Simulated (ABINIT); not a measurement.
SnS2 (Berndtite-2T), treated twice.

The database entry behind the starting cell differs from later determinations by our own check (c about 0.5 % short), so it need not match the best structure at ambient conditions.

```xyz
3
Lattice="3.6390 0.0000 0.0000 -1.8195 3.1515 0.0000 0.0000 0.0000 5.8680" Properties=species:S:1:pos:R:3 pbc="T T T"
Sn    0.0000    0.0000    0.0000
S     0.0000    2.1010    1.4670
S     1.8195    1.0505    4.4010
```

The cell and positions come from the Crystallography Open Database and are kept as given unless a step says otherwise.

The first (ABINIT, G0W0 on PBE, norm-conserving files, 3×3×2 mesh, 126 bands, screening to 136.1 eV, Godby-Needs plasmon pole) moved the gap on the mesh from 1.90 eV to 2.80 eV.

Question: What gap does the second give (ABINIT, self-consistent COHSEX on PBE, norm-conserving files, 3×3×2 mesh, 126 bands, screening to 136.1 eV, static, carried to self-consistency)?

3.62 eV, that is +0.83 eV from the first. The static self-energy lacks the factor Z, and iterating it weakens the screening, so it overshoots.

A denser mesh or path gives a starting gap of 1.42 eV: the GW mesh misses a band edge, so its gaps are not the fundamental one.

The 3×3×2 mesh is coarse for this cell, which bears on the long-range parts of exchange and screening.

Measured cost of this study's runs, whether or not they are used above (ABINIT, PBE, SnS2, 3 atoms, cutoff 38 Ha), on shared hosts:

| run | k-mesh | bands | screening cutoff | frequencies | hardware | runs | wall time |
| --- | --- | --- | --- | --- | --- | --- | --- |
| SCF | 6×6×4 | – | – | – | 8 MPI ranks of AMD EPYC 7B13 (Zen 3) | 1 | 14 s |
| states at fixed density | 3×3×2 | 138 | – | – | 6 MPI ranks of AMD EPYC 7B13 (Zen 3) | 1 | 23 s |
| screening | 3×3×2 | 126 | 5 Ha | plasmon pole | 8 MPI ranks of AMD EPYC 7B13 (Zen 3) | 1 | 12 s |
| G0W0 self-energy | 3×3×2 | 126 | 5 Ha | plasmon pole | 8 MPI ranks of AMD EPYC 7B13 (Zen 3) | 1 | 7.1 s |
| self-consistent COHSEX self-energy, one cycle | 3×3×2 | 126 | 5 Ha | – | 8 MPI ranks of AMD EPYC 7B13 (Zen 3) | 7 | 15 to 16 s each |
| screening, one cycle | 3×3×2 | 126 | 5 Ha | – | 8 MPI ranks of AMD EPYC 7B13 (Zen 3) | 12 | 6 to 8.2 s each |

Each time is that of one step. Some steps read the files of earlier runs, which need not all be listed here.

[Paths, hosts, dates, memory and timing lines, banners, echoed tables and standing remarks are left out of the program output.]

[Logs are printed without paths, hosts, clocks, repeated set-up lines and the standing remarks that a program may print on its own settings, such as how far it seeks lower states.]

[Runs of the session that timed out or met a known fault of the program may be left out.]

[Hosts, paths, dates, database ids (printed as entryN), source tags and the programs' standing remarks are cut or masked in the printed files.]

[G0W0 gaps are taken among the corrected bands and points alone; a level outside them can change the order at an edge.]

[Where the unnamed code stands beside ABINIT at settings called matched, ABINIT's density can come from a denser mesh and the files from another edition; pairs whose starting gaps differed by over 0.03 eV were left out, so agreement reads better than it is.]
